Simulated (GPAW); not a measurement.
**Energy-loss spectra of ZnO (zincite) at finite momentum**

Wanted: the plasmon energy of ZnO (zincite) and how it moves with q.

Main program and level: GPAW 26.7.0; DFT, PBE, plane-wave PAW (GPAW data sets), scalar-relativistic, RPA, finite momentum transfer.

**1. Starting point**

It takes space group P6_3mc (No. 186, hexagonal). Conventional cell: a = 3.249 Å, b = 3.249 Å, c = 5.206 Å, α = 90.00°, β = 90.00°, γ = 120.00°. Nearest to Zn lie 4 O at 1.97 to 1.98 Å. Nearest to O lie 4 Zn at 1.97 to 1.98 Å. Farther neighbours and most contacts between anions are not listed.

**2. Ground state**

The self-consistent density comes first; it also tells whether there is a gap, which decides the occupations and the need for a Drude term.

This step: DFT, PBE, plane-wave PAW (GPAW data sets), scalar-relativistic, ground state (GPAW 26.7.0).

gs.py reads:

```python
from ase import Atoms
from ase.dft.bandgap import bandgap
from gpaw import GPAW, PW, FermiDirac

atoms = Atoms(['Zn', 'Zn', 'O', 'O'],
              cell=[[3.249307999988, 0.000000000000, 0.000000000000],
                    [-1.624653999994, 2.813983272710, 0.000000000000],
                    [0.000000000000, 0.000000000000, 5.205709000000]],
              scaled_positions=[[0.666666666667, 0.333333333333, 0.000000000000],
                                [0.333333333333, 0.666666666667, 0.500000000000],
                                [0.333333333333, 0.666666666667, 0.879010000000],
                                [0.666666666667, 0.333333333333, 0.379010000000]],
              pbc=[True, True, True])
atoms.calc = GPAW(mode=PW(400), xc='PBE', kpts={'size': (8, 8, 5), 'gamma': True},
                  occupations=FermiDirac(0.05), maxiter=150, txt='gs.txt')
print('energy (eV)', atoms.get_potential_energy())
print('Fermi level (eV)', atoms.calc.get_fermi_level())
print('valence electrons', atoms.calc.get_number_of_electrons())
print('gap (eV)', bandgap(atoms.calc, output=None)[0])
print('direct gap (eV)', bandgap(atoms.calc, direct=True, output=None)[0])
atoms.calc.write('gs.gpw')
```

The run is started by

```sh
> OMP_NUM_THREADS=1 python gs.py
```

Numbers of over 12 decimals in the logs are rounded to 6 here.

The log of the run:

```text
__  _  _
 | _ |_)|_||  |
 |__||  | ||/\| - 26.7.0

Versions:
  Python: 3.12.14
  ASE:    3.29.0
  Numpy:  2.5.5
  Scipy:  1.18.1
  Libxc:  7.0.0

Input parameters:
  mode=PW(ecut=400.0),
  kpts=MonkhorstPack(size=(8, 8, 5), gamma=True),
  maxiter=150,
  occupations=Occupations(name='fermi-dirac', width=0.05, fixmagmom=False),
  xc=XC(name='PBE')

Diagonalizing LCAO Hamiltonian
Converting LCAO to pw mode

        O

[...]
|         10 |        -0.333 |     2.000 |
|         11 |        -0.333 |     2.000 |
[...]
|         24 |        18.073 |     0.000 |
|         25 |        18.077 |     0.000 |

Gap: 0.638 eV
Transition (v -> c):
  (s=0, k=0, n=17, [0.00, 0.00, 0.00]) -> (s=0, k=0, n=18, [0.00, 0.00, 0.00])
No difference between direct/indirect transitions

--- standard output ---
energy (eV) -14.723968
Fermi level (eV) 4.339019
valence electrons 36.0
gap (eV) 0.637988
direct gap (eV) 0.637988
[key lines of the parts left out:]
Converged in 10 steps
Free energy:     -14.723978
dipole moment: (-0.000222, 0.000129, -8.203544)  # |e|*Ang
```

Wall time 11 s (1 thread of Intel Xeon Platinum 8488C (Sapphire Rapids), shared host); peak memory 0.15 GiB.

Read-outs, printed or worked out from the files:

| Property | Result |
| --- | --- |
| energy | -14.72 eV |
| Fermi energy | 4.339 eV |
| gap on the k-mesh | 0.6380 eV |
| direct gap on the mesh | 0.6380 eV |
| electrons | 36 |

There is a gap, 0.64 eV on this mesh (points off the mesh can give less).

**3. Bands for the response**

The response needs many more empty bands than the density does.

This step: DFT, PBE, plane-wave PAW (GPAW data sets), scalar-relativistic, bands at fixed density (GPAW 26.7.0).

nscf.py reads:

```python
from ase.dft.bandgap import bandgap
from gpaw import GPAW, FermiDirac

calc = GPAW('gs.gpw').fixed_density(kpts={'size': (12, 12, 6), 'gamma': True}, nbands=49, convergence={'bands': 43},
                                    occupations=FermiDirac(0.001), txt='nscf.txt')
print('gap (eV)', bandgap(calc, output=None)[0])
print('direct gap (eV)', bandgap(calc, direct=True, output=None)[0])
print('top band over the Fermi level (eV)', min(calc.get_eigenvalues(kpt=k)[42] for k in range(len(calc.get_ibz_k_points()))) - calc.get_fermi_level())
calc.write('full.gpw', mode='all')
```

The run is started by

```sh
> OMP_NUM_THREADS=1 python nscf.py
```

The log of the run:

```text
Diagonalizing LCAO Hamiltonian
Converting LCAO to pw mode
convergence criteria:
- Maximum integral of absolute [eigenst]ate change: 4e-08 eV^2 / valence electron
maximum number of iterations: 150

SCF iterations
|iter     |      energy | eigst |  dens |
|iter:   1||             | +3.46 |       |
|iter:   2||             | +2.45 |       |
|iter:   3||             | +1.93 |       |
[...]
|iter:  16||             | -6.77 |       |
|iter:  17||             | -7.36 |       |
|iter:  18||             | -7.98c|       |
SCF steps: 18
  __  _  _
 | _ |_)|_||  |
 |__||  | ||/\| - 26.7.0

Versions:
  Python: 3.12.14
  ASE:    3.29.0
  Numpy:  2.5.5
  Scipy:  1.18.1
  Libxc:  7.0.0

Input parameters:
  mode=PW(ecut=400.0),
  convergence={'bands': 43},
  gpts=array([15, 15, 25]),
  kpts=MonkhorstPack(size=(12, 12, 6), gamma=True),
  maxiter=150,
  nbands=49,
  occupations=Occupations(name='fermi-dirac', width=0.001, fixmagmom=False),
  parallel={},
  xc=XC(name='PBE')

--- standard output ---
gap (eV) 0.637988
direct gap (eV) 0.637988
top band over the Fermi level (eV) 31.390383
```

The job ended after 73 s (1 thread; peak memory 0.23 GiB).

**4. Loss at finite momentum**

At finite momentum transfer the loss function −Im 1/ε shows plasmons and single-particle transitions.

This step: DFT, PBE, plane-wave PAW (GPAW data sets), scalar-relativistic, RPA, finite momentum transfer (GPAW 26.7.0).

eels.py reads:

```python
import numpy as np
from gpaw.response.df import DielectricFunction

df = DielectricFunction('full.gpw', frequencies={'type': 'nonlinear', 'domega0': 0.03, 'omega2': 8},
                        ecut=30,
                        eta=0.15,
                        nbands=43,
                        txt='df.txt')
for i, q_c in enumerate([[0.0000000000, 0.0000000000, 0.1666666667], [0.0000000000, 0.0000000000, 0.3333333333], [0.0000000000, 0.0000000000, 0.5000000000]]):
    df.get_eels_spectrum(xc='RPA', q_c=np.array(q_c), filename=f'eels_{i}.csv')
```

The run is started by

```sh
> OMP_NUM_THREADS=1 python eels.py
```

The log of the run:

```text
Using integrator: PointIntegrator
NonLinearFrequencyDescriptor(from 0.000 to 55.685 eV, 479 points)
Nonperiodic BCs:  [False False False]
Using integrator: PointIntegrator
NonLinearFrequencyDescriptor(from 0.000 to 55.685 eV, 479 points)
Nonperiodic BCs:  [False False False]

Calculating chi0 body with:
    Ground state adapter containing:
    Number of spins: 1
    Number of kpoints: 864
    Number of irreducible kpoints: 100
    Number of completely occupied states: 18
    Number of partially occupied states: 18

    Linear response parametrization:
    q_c: [0.0, 0.0, 0.1666666667]
    Number of frequency points: 479
    Planewave cutoff: 30.0
    Number of bands: 43
    Number of planewaves: 23
    Broadening (eta): 0.15

Integrating chi0 body.

Symmetries of q_c:
    Direct symmetries (Uq -> q): 6
    Indirect symmetries (TUq -> q): 0
In total 6 allowed symmetries.

186 groups of equivalent kpoints. 78.472222% reduction.

Integral kind: spectral function
```

Run time: 16 s. Hardware: 1 thread; peak memory 0.23 GiB.

Numbers from this step:

| Quantity | Value |
| --- | --- |
| centre of weight of the strongest loss peak in the window | 20.30 eV |

The momentum lies along (0.00, 0.00, 1.00); sum at mesh points, not converged in k. Table of loss function −Im 1/ε(q,E) by energy loss; read off at these points:

| energy loss (eV) | q = 0.20 Å⁻¹ | q = 0.40 Å⁻¹ | q = 0.60 Å⁻¹ |
| --- | --- | --- | --- |
| 0.0 | 0 | 0 | 0 |
| 1.0 | 0.0117 | 0.00406 | 0.00202 |
| 2.0 | 0.0651 | 0.0406 | 0.0180 |
| 3.0 | 0.0661 | 0.0736 | 0.0450 |
| 4.0 | 0.0945 | 0.0956 | 0.0808 |
| 5.0 | 0.119 | 0.101 | 0.0960 |
| 6.0 | 0.144 | 0.104 | 0.108 |
| 7.0 | 0.196 | 0.147 | 0.123 |
| 8.0 | 0.174 | 0.159 | 0.131 |
| 9.0 | 0.176 | 0.160 | 0.138 |
| 10.0 | 0.185 | 0.248 | 0.251 |
| 11.0 | 0.214 | 0.224 | 0.222 |
| 12.0 | 0.212 | 0.240 | 0.258 |
| 13.0 | 0.268 | 0.303 | 0.312 |
| 14.0 | 0.277 | 0.261 | 0.287 |
| 15.0 | 0.484 | 0.483 | 0.449 |
| 16.0 | 0.706 | 0.724 | 0.659 |
| 17.0 | 0.793 | 0.699 | 0.695 |
| 18.0 | 1.03 | 0.976 | 0.877 |
| 19.0 | 1.42 | 1.30 | 1.15 |
| 19.8 | 1.74 | 1.53 | 1.32 |
| 20.0 | 1.70 | 1.60 | 1.29 |
| 20.3 | 1.68 | 1.57 | 1.39 |
| 21.0 | 1.38 | 1.22 | 1.11 |
| 22.0 | 1.19 | 1.11 | 0.909 |
| 23.0 | 0.900 | 0.945 | 0.880 |
| 24.0 | 0.732 | 0.781 | 0.815 |
| 25.0 | 0.648 | 0.769 | 0.864 |
| 26.0 | 0.741 | 0.792 | 0.826 |
| 27.0 | 0.616 | 0.629 | 0.629 |
| 28.0 | 0.635 | 0.645 | 0.609 |
| 29.0 | 0.554 | 0.583 | 0.616 |

The loss function −Im 1/ε(q,E) (q = 0.20 Å⁻¹) has its highest peak at 19.8 eV.

**5. Summary of results**

| Property | Result |
| --- | --- |
| centre of weight of the strongest loss peak in the window (loss at finite momentum, q = 0.20 per Å) | 20.3 eV |

In words: At q = 0.20 Å⁻¹ the loss function has distinct maxima near 15.6 eV, 18.0 eV, 19.8 eV and 22.2 eV. Loss at finite momentum: the centre of weight of the main loss peak, taken over the points above half height, moves from 20.3 eV at q = 0.20 Å⁻¹ to 21.1 eV at 0.60 Å⁻¹. Heights and fine structure depend on the k-mesh and the broadening typed. The window ends at 30 eV, and stronger loss can lie above it. Excitons are missing, and the PBE gap shifts the onset of loss. Besides steps told in other documents, this task had 1 run with a known fault of program or setting; those not told in a step above aren't shown.

[Machine, clock and banner lines and Python warnings are left out of the logs.]

[Logs are printed without paths, hosts, clocks, repeated set-up lines and the standing remarks that a program may print on its own settings, such as how far it seeks lower states.]

[Hosts, paths, dates, database ids (printed as entryN), source tags and the programs' standing remarks are cut or masked in the printed files.]
